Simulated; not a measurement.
Entries from a set of simulations; values are calculated unless marked as measured.

### Relaxing amorphous Si0.4Ge0.6 (101 atoms)

The cell holds 101 atoms: 40 Si and 61 Ge. Its edges and angles: a = 13.262 Å, b = 13.100 Å, c = 13.254 Å, α = 92.2°, β = 91.6°, γ = 88.2°. 101 atoms (40 Si, 61 Ge) placed at random at 4.12 g/cm^3, melted at 3500 K for 10 ps at fixed volume with the Tersoff potential (Tersoff, Phys. Rev. B 39, 5566 (1989)). Quenched from 3500 K to 100 K at 500 K/ps and fixed volume, held 5 ps.; then relaxed.

* method: Kohn-Sham DFT, RPBE, PAW (set soft_2), plane waves
* program: unnamed code
* settings of one run: cutoff 420 eV, 1×1×1 k-mesh, Fermi-Dirac occupations, smearing width 0.05 eV, threads 4, repeats 1×1×1
* cost: 3 runs, 35 min in all on 4 threads of Arm Neoverse V1, shared host (the runs of this entry)
* notes: One k-point samples the zone, so gaps and level spacings can miss the band edges. Levels near the Fermi energy are neither full nor empty under the smearing, so no gap is quoted. Sampling is at Γ alone, for a cell whose shortest periodic width is 13 Å, which is coarse for a cell with partly filled levels.
* energy change in the relaxation: -94.35 meV/atom
* r.m.s. displacement: 0.628 Å
* largest displacement: 1.839 Å
* free energy per atom: -2850.2366 eV/atom
* pressure: 0.009149 GPa
* r.m.s. force component: 0.00747 eV/Å
* wall time of the 3 DFT runs: 35 min

Relaxation lowers the energy by 94.4 meV/atom and moves atoms by 0.63 Å r.m.s.; the r.m.s. force component goes from 0.34 to 0.0075 eV/Å, the pressure goes from 1.5 to 0.0091 GPa. Displacements are taken in the final cell, so they leave out its strain. By the final cutoffs 29 of 221 bonded pairs parted and 18 joined. The cell grew by 2.7 % in volume.

[Hosts, paths, dates, database ids (printed as entryN), source tags and the programs' standing remarks are cut or masked in the printed files.]
